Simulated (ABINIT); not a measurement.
# BN (P6_3/mmc): changed settings of a GW run in ABINIT, part 2 of 3

A base run on BN (P6_3/mmc), then changed inputs.

ABINIT 10.8.3; PBE and many-body steps on it, plane waves. Known limits of the many-body steps: not at the basis limit; coarse k mesh.

So far. Step 3 (Base): The gap on the mesh goes from 4.31 eV to 5.58 eV, a correction of +1.26 eV. Step 4 (Broadening of the poles): Against G0W0 in ABINIT (6×6×2 mesh, 75 bands, screening to 163.3 eV, Godby-Needs plasmon pole), the gap moves by +0.000 eV.

## (6) Fewer bands in the self-energy

Level of this step: G0W0 on PBE, plane waves, norm-conserving pseudopotentials (ABINIT).

run.abi

```
acell 3*1.0 Angstrom
rprim 
  2.503989999987 0.000000000003 0.000000000000
  -1.251994999996 2.168518950810 0.000000000000
  0.000000000000 0.000000000000 6.661200000000
ntypat 2
znucl 5 7
natom 4
typat 1 1 2 2
xred 
  0.333333333333 0.666666666667 0.250000000000
  0.666666666667 0.333333333333 0.750000000000
  0.333333333333 0.666666666667 0.750000000000
  0.666666666667 0.333333333333 0.250000000000
pp_dirpath "pseudos"
pseudos "B.upf, N.upf"
ecut 36
ngkpt 6 6 2
nshiftk 1
shiftk 0 0 0
kptopt 1
chksymbreak 0
istwfk *1
occopt 1
irdwfk 1
optdriver 4
nband 18
gwcalctyp 0
ecutsigx 36
symsigma 1
nkptgw 3
kptgw 
  0.3333333333 0.3333333333 0.5000000000
  0.5000000000 0.0000000000 0.0000000000
  0.0000000000 0.0000000000 0.0000000000
bdgw 
  7 10
  7 10
  7 10
ecuteps 6
irdscr 1
ppmodel 1
indata_prefix "in"
outdata_prefix "out"
tmpdata_prefix "tmp"
```

Command:

```sh
OMP_NUM_THREADS=1 mpirun -n 8 abinit run.abi > log
```

Output:

```text
.Version 10.8.3 of ABINIT. v10.8.2 released Aug 2026.

 Symmetries : space group P6_3/m m c (#194); Bravais hP (primitive hexag.)
[... echo of the input left out ...]
== DATASET  1 ==================================================================
-   mpi_nproc: 8, omp_nthreads: 1 (-1 if OMP is not activated)

--- !DatasetInfo
iteration_state: {dtset: 1, }
dimensions: {natom: 4, nkpt: 14, mband: 18, nsppol: 1, nspinor: 1, nspden: 1, mpw: 2542, }
cutoff_energies: {ecut:  36.0, pawecutdg:  -1.0, }
electrons: {nelect:   1.60000000E+01, charge:   0.00000000E+00, occopt:   1.00000000E+00, tsmear:   1.00000000E-02, }

 SIGMA: Calculation of the GW corrections

 Based on a program developped by R.W. Godby, V. Olevano, G. Onida, and L. Reining.
 Incorporated in ABINIT by V. Olevano, G.-M. Rignanese, and M. Torrent.
.Using double precision arithmetic ; gwpc =  8

[... cell and pseudopotentials left out ...]
--------------------------------------------------------------------------------

 ==== K-mesh for the wavefunctions ====
 Number of points in the irreducible wedge :    14
[... list of points left out ...]
 Together with 24 symmetry operations and time-reversal symmetry
 yields    72 points in the full Brillouin Zone.

 ==== Q-mesh for screening function ====
 Number of points in the irreducible wedge :    14
[... list of points left out ...]
 Together with 24 symmetry operations and time-reversal symmetry
 yields    72 points in the full Brillouin Zone.

 vcoul_init : cutoff-mode = AUXILIARY_FUNCTION
 q-points for optical limit:   1
     1)      0.000010    0.000020    0.000030
 setmesh: FFT mesh size selected  =    24x   24x   72
          total number of points  =        41472

 Number of electrons calculated from density =   16.0000; Expected =   16.0000
[...]
number of plane-waves for wavefunctions          2481
 number of bands                                    75
 number of q-points in IBZ                          14
 number of frequencies                               2
 number of real frequencies                          1
 number of imag frequencies                          1

 matrix elements of self-energy operator (all in [eV])

 Perturbative Calculation

--- !SelfEnergy_ee
iteration_state: {dtset: 1, }
kpoint     : [   0.333,    0.333,    0.500, ]
spin       : 1
KS_gap     :    4.670
QP_gap     :    5.977
Delta_QP_KS:    1.307
data: !SigmaeeData |
     Band     E0 <VxcDFT>   SigX SigC(E0)      Z dSigC/dE  Sig(E)    E-E0       E
        7   2.782 -16.631 -20.009   3.846   0.812  -0.231 -16.251   0.380   3.162
        8   2.782 -16.631 -20.009   3.846   0.812  -0.231 -16.251   0.380   3.162
        9   7.451 -10.920  -5.614  -3.297   0.840  -0.191  -9.233   1.687   9.138
[...]
--- !SelfEnergy_ee
iteration_state: {dtset: 1, }
kpoint     : [   0.500,    0.000,    0.000, ]
spin       : 1
KS_gap     :    4.750
QP_gap     :    5.986
Delta_QP_KS:    1.235
data: !SigmaeeData |
     Band     E0 <VxcDFT>   SigX SigC(E0)      Z dSigC/dE  Sig(E)    E-E0       E
[...]
--- !SelfEnergy_ee
iteration_state: {dtset: 1, }
kpoint     : [   0.000,    0.000,    0.000, ]
spin       : 1
KS_gap     :    6.581
QP_gap     :    7.175
Delta_QP_KS:    0.594
data: !SigmaeeData |
     Band     E0 <VxcDFT>   SigX SigC(E0)      Z dSigC/dE  Sig(E)    E-E0       E
[...]
9   8.056  -8.606  -4.434  -3.169   0.859  -0.165  -7.745   0.861   8.917
       10  13.045 -13.670  -7.110  -3.586   0.815  -0.226 -11.245   2.425  15.470

== END DATASET(S) ==============================================================
================================================================================

 -outvars: echo values of variables after computation  --------
           etotal      0.0000000000E+00
            nband          18
             nkpt          14
          spgroup         194
 [... the other variables as echoed above ...]

 Calculation completed.
```

Run time: 3.1 s. Hardware: 8 MPI ranks of Arm Neoverse V2, shared host; peak memory 0.85 GiB.

This step gave:

* G0W0 gap on the points computed: 5.446 eV
* starting gap on the mesh: 4.314 eV
* k of the valence top: 0.3333, 0.3333, 0.5
* k of the conduction bottom: 0.5, 0, 0
* Z at the valence top: 0.812
* Z at the conduction bottom: 0.847
* least direct G0W0 gap on the computed points: 5.976 eV

## (7) Scissors in G

run.abi, as its differences from that of step 6:

```diff
@@ -26,3 +26,3 @@
 optdriver 4
-nband 18
+nband 75
 gwcalctyp 0
@@ -42,2 +42,3 @@
 ppmodel 1
+mbpt_sciss 0.5 eV
 indata_prefix "in"
```

Output:

```text
.Version 10.8.3 of ABINIT. v10.8.2 released Aug 2026.

 Symmetries : space group P6_3/m m c (#194); Bravais hP (primitive hexag.)
[... echo of the input left out ...]
== DATASET  1 ==================================================================
-   mpi_nproc: 8, omp_nthreads: 1 (-1 if OMP is not activated)

--- !DatasetInfo
iteration_state: {dtset: 1, }
dimensions: {natom: 4, nkpt: 14, mband: 75, nsppol: 1, nspinor: 1, nspden: 1, mpw: 2542, }
cutoff_energies: {ecut:  36.0, pawecutdg:  -1.0, }
electrons: {nelect:   1.60000000E+01, charge:   0.00000000E+00, occopt:   1.00000000E+00, tsmear:   1.00000000E-02, }

 SIGMA: Calculation of the GW corrections

 Based on a program developped by R.W. Godby, V. Olevano, G. Onida, and L. Reining.
 Incorporated in ABINIT by V. Olevano, G.-M. Rignanese, and M. Torrent.
.Using double precision arithmetic ; gwpc =  8

[... cell and pseudopotentials left out ...]
--------------------------------------------------------------------------------

 ==== K-mesh for the wavefunctions ====
 Number of points in the irreducible wedge :    14
[... list of points left out ...]
 Together with 24 symmetry operations and time-reversal symmetry
 yields    72 points in the full Brillouin Zone.

 ==== Q-mesh for screening function ====
 Number of points in the irreducible wedge :    14
[... list of points left out ...]
 Together with 24 symmetry operations and time-reversal symmetry
 yields    72 points in the full Brillouin Zone.

 vcoul_init : cutoff-mode = AUXILIARY_FUNCTION
 q-points for optical limit:   1
     1)      0.000010    0.000020    0.000030
 setmesh: FFT mesh size selected  =    24x   24x   72
          total number of points  =        41472

 Number of electrons calculated from density =   16.0000; Expected =   16.0000
[...]
number of plane-waves for wavefunctions          2481
 number of bands                                    75
 number of q-points in IBZ                          14
 number of frequencies                               2
 number of real frequencies                          1
 number of imag frequencies                          1

 matrix elements of self-energy operator (all in [eV])

 Perturbative Calculation

--- !SelfEnergy_ee
iteration_state: {dtset: 1, }
kpoint     : [   0.333,    0.333,    0.500, ]
spin       : 1
KS_gap     :    4.670
QP_gap     :    6.118
Delta_QP_KS:    1.448
data: !SigmaeeData |
     Band     E0 <VxcDFT>   SigX SigC(E0)      Z dSigC/dE  Sig(E)    E-E0       E
        7   2.782 -16.631 -20.009   2.769   0.803  -0.246 -17.119  -0.489   2.293
        8   2.782 -16.631 -20.009   2.769   0.803  -0.246 -17.119  -0.489   2.293
        9   7.451 -10.920  -5.614  -4.252   0.829  -0.206  -9.961   0.960   8.411
[...]
--- !SelfEnergy_ee
iteration_state: {dtset: 1, }
kpoint     : [   0.500,    0.000,    0.000, ]
spin       : 1
KS_gap     :    4.750
QP_gap     :    6.135
Delta_QP_KS:    1.385
data: !SigmaeeData |
     Band     E0 <VxcDFT>   SigX SigC(E0)      Z dSigC/dE  Sig(E)    E-E0       E
[...]
--- !SelfEnergy_ee
iteration_state: {dtset: 1, }
kpoint     : [   0.000,    0.000,    0.000, ]
spin       : 1
KS_gap     :    6.581
QP_gap     :    7.650
Delta_QP_KS:    1.069
data: !SigmaeeData |
     Band     E0 <VxcDFT>   SigX SigC(E0)      Z dSigC/dE  Sig(E)    E-E0       E
[...]
9   8.056  -8.606  -4.434  -3.839   0.850  -0.177  -8.248   0.358   8.415
       10  13.045 -13.670  -7.110  -4.807   0.801  -0.248 -12.166   1.504  14.549

== END DATASET(S) ==============================================================
================================================================================

 -outvars: echo values of variables after computation  --------
           etotal      0.0000000000E+00
            nband          75
             nkpt          14
          spgroup         194
 [... the other variables as echoed above ...]

 Calculation completed.
```

The job ended after 5.5 s (8 MPI ranks; peak memory 0.98 GiB; 43 s of CPU time).

This step gave:

- G0W0 gap on the points computed: 5.626 eV
- starting gap on the mesh: 4.314 eV
- k of the valence top: 0.3333, 0.3333, 0.5
- k of the conduction bottom: 0.5, 0, 0
- Z at the valence top: 0.803
- Z at the conduction bottom: 0.837
- least direct G0W0 gap on the computed points: 6.118 eV

## (8) No symmetry in the self-energy

run.abi, as its differences from that of step 7:

```diff
@@ -29,3 +29,3 @@
 ecutsigx 36
-symsigma 1
+symsigma 0
 nkptgw 3
@@ -42,3 +42,2 @@
 ppmodel 1
-mbpt_sciss 0.5 eV
 indata_prefix "in"
```

Output:

```text
.Version 10.8.3 of ABINIT. v10.8.2 released Aug 2026.

 Symmetries : space group P6_3/m m c (#194); Bravais hP (primitive hexag.)
[... echo of the input left out ...]
== DATASET  1 ==================================================================
-   mpi_nproc: 8, omp_nthreads: 1 (-1 if OMP is not activated)

--- !DatasetInfo
iteration_state: {dtset: 1, }
dimensions: {natom: 4, nkpt: 14, mband: 75, nsppol: 1, nspinor: 1, nspden: 1, mpw: 2542, }
cutoff_energies: {ecut:  36.0, pawecutdg:  -1.0, }
[...]
Band     E0 <VxcDFT>   SigX SigC(E0)      Z dSigC/dE  Sig(E)    E-E0       E
[...]
9   8.056  -8.606  -4.434  -3.830   0.850  -0.177  -8.316   0.290   8.347
       10  13.045 -13.670  -7.110  -4.794   0.801  -0.249 -12.256   1.415  14.460

== END DATASET(S) ==============================================================
================================================================================

 -outvars: echo values of variables after computation  --------
           etotal      0.0000000000E+00
            nband          75
             nkpt          14
          spgroup         194
 [... the other variables as echoed above ...]

 Calculation completed.
```

The job ended after 14 s (8 MPI ranks; peak memory 1 GiB).

Numbers from this step:

- G0W0 gap on the points computed: 5.576 eV
- starting gap on the mesh: 4.314 eV
- k of the valence top: 0.3333, 0.3333, 0.5
- k of the conduction bottom: 0.5, 0, 0
- least direct G0W0 gap on the computed points: 6.065 eV

Against G0W0 in ABINIT (6×6×2 mesh, 75 bands, screening to 163.3 eV, Godby-Needs plasmon pole), the gap moves by +0.000 eV.

## (9) Another k mesh than the file's

run.abi, as its differences from that of step 8:

```diff
@@ -17,3 +17,3 @@
 ecut 36
-ngkpt 6 6 2
+ngkpt 7 7 3
 nshiftk 1
@@ -29,3 +29,3 @@
 ecutsigx 36
-symsigma 0
+symsigma 1
 nkptgw 3
```

Output:

```text
.Version 10.8.3 of ABINIT. v10.8.2 released Aug 2026.

 Symmetries : space group P6_3/m m c (#194); Bravais hP (primitive hexag.)
================================================================================
 Values of the parameters that define the memory need of the present run
     intxc =       0    ionmov =       0      iscf =       7    lmnmax =       4
     lnmax =       4     mgfft =      72  mpssoang =       2    mqgrid =    3400
     natom =       4  nloc_mem =       1    nspden =       1   nspinor =       1
    nsppol =       1      nsym =      24    n1xccc =    2501    ntypat =       2
    occopt =       1   xclevel =       2
-    mband =          75        mffmem =           1         mkmem =           2
       mpw =        2540          nfft =       52488          nkpt =          16
================================================================================
  Rough estimation (10% accuracy) of disk space for files :
================================================================================

--------------------------------------------------------------------------------
------------- Echo of variables that govern the present computation ------------
--------------------------------------------------------------------------------
 -outvars: echo values of preprocessed input variables --------
            acell      1.8897261259E+00  1.8897261259E+00  1.8897261259E+00 Bohr

             bdgw           7      10       7      10       7      10
      chksymbreak           0
             ecut      3.60000000E+01 Hartree
          ecuteps      6.00000000E+00 Hartree
         ecutsigx      3.60000000E+01 Hartree
          ecutwfn      3.60000000E+01 Hartree
-          fftalg         312
           irdscr           1
           irdwfk           1

[...]
.Using double precision arithmetic ; gwpc =  8

 Real(R)+Recip(G) space primitive vectors, cartesian coordinates (Bohr,Bohr^-1):
 R(1)=  4.7318553  0.0000000  0.0000000  G(1)=  0.2113336  0.1220135  0.0000000
 R(2)= -2.3659277  4.0979069  0.0000000  G(2)=  0.0000000  0.2440270  0.0000000
 R(3)=  0.0000000  0.0000000 12.5878437  G(3)=  0.0000000  0.0000000  0.0794417
 Unit cell volume ucvol=  2.4408713E+02 bohr^3
 Angles (23,13,12)=  9.00000000E+01  9.00000000E+01  1.20000000E+02 degrees

--- Pseudopotential description ------------------------------------------------
- B Generated using ONCVPSP code by D. R. Hamann
-  5.00000   3.00000  171031                  znucl, zion, pspdat
12 -101130 1 -1 1534                          pspcod,pspxc,lmax,lloc,mmax
     nproj     2     2
  pspatm : epsatm=    3.38844616
         --- l  ekb(1:nproj) -->
[...]
pspatm: atomic psp has been read  and splines computed

- N Generated using ONCVPSP code by D. R. Hamann
-  7.00000   5.00000  171031                  znucl, zion, pspdat
12 -101130 1 -1 1058                          pspcod,pspxc,lmax,lloc,mmax
     nproj     2     2
  pspatm : epsatm=    5.20977870
         --- l  ekb(1:nproj) -->
             0    7.494509    0.636305
             1   -4.293905   -1.006988
 pspatm: atomic psp has been read  and splines computed

   2.75143196E+02                                ecore*ucvol(ha*bohr**3)
--------------------------------------------------------------------------------

--- !ERROR
message: |
    Cannot continue, basic dimensions/parameters reported in the header do not agree with input file.
    Check consistency between the content of the WFK external file and the input file.

--- !ERROR
message: |
    Cannot continue, basic dimensions/parameters reported in the header do not agree with input file.
    Check consistency between the content of the WFK external file and the input file.

--- from the log ---
Cannot continue, basic dimensions/parameters reported in the header do not agree with input file.
    Check consistency between the content of the WFK external file and the input file.
```

Run time: 1.5 s. Hardware: 8 MPI ranks; peak memory 0.06 GiB.

The run stopped with an error after 1.5 s.

The program's words: Cannot continue, basic dimensions/parameters reported in the header do not agree with input file. Check consistency between the content of the WFK external file and the input file.

The fault put into this input: another k mesh than the file's.

[end of part 2 of 3]

[Paths, hosts, dates, memory and timing lines, banners, echoed tables and standing remarks are left out of the program output.]

[Logs are printed without paths, hosts, clocks, repeated set-up lines and the standing remarks that a program may print on its own settings, such as how far it seeks lower states.]

[Runs of the session that timed out or met a known fault of the program may be left out.]

[Hosts, paths, dates, database ids (printed as entryN), source tags and the programs' standing remarks are cut or masked in the printed files.]

[G0W0 gaps are taken among the corrected bands and points alone; a level outside them can change the order at an edge.]

[Where the unnamed code stands beside ABINIT at settings called matched, ABINIT's density can come from a denser mesh and the files from another edition; pairs whose starting gaps differed by over 0.03 eV were left out, so agreement reads better than it is.]
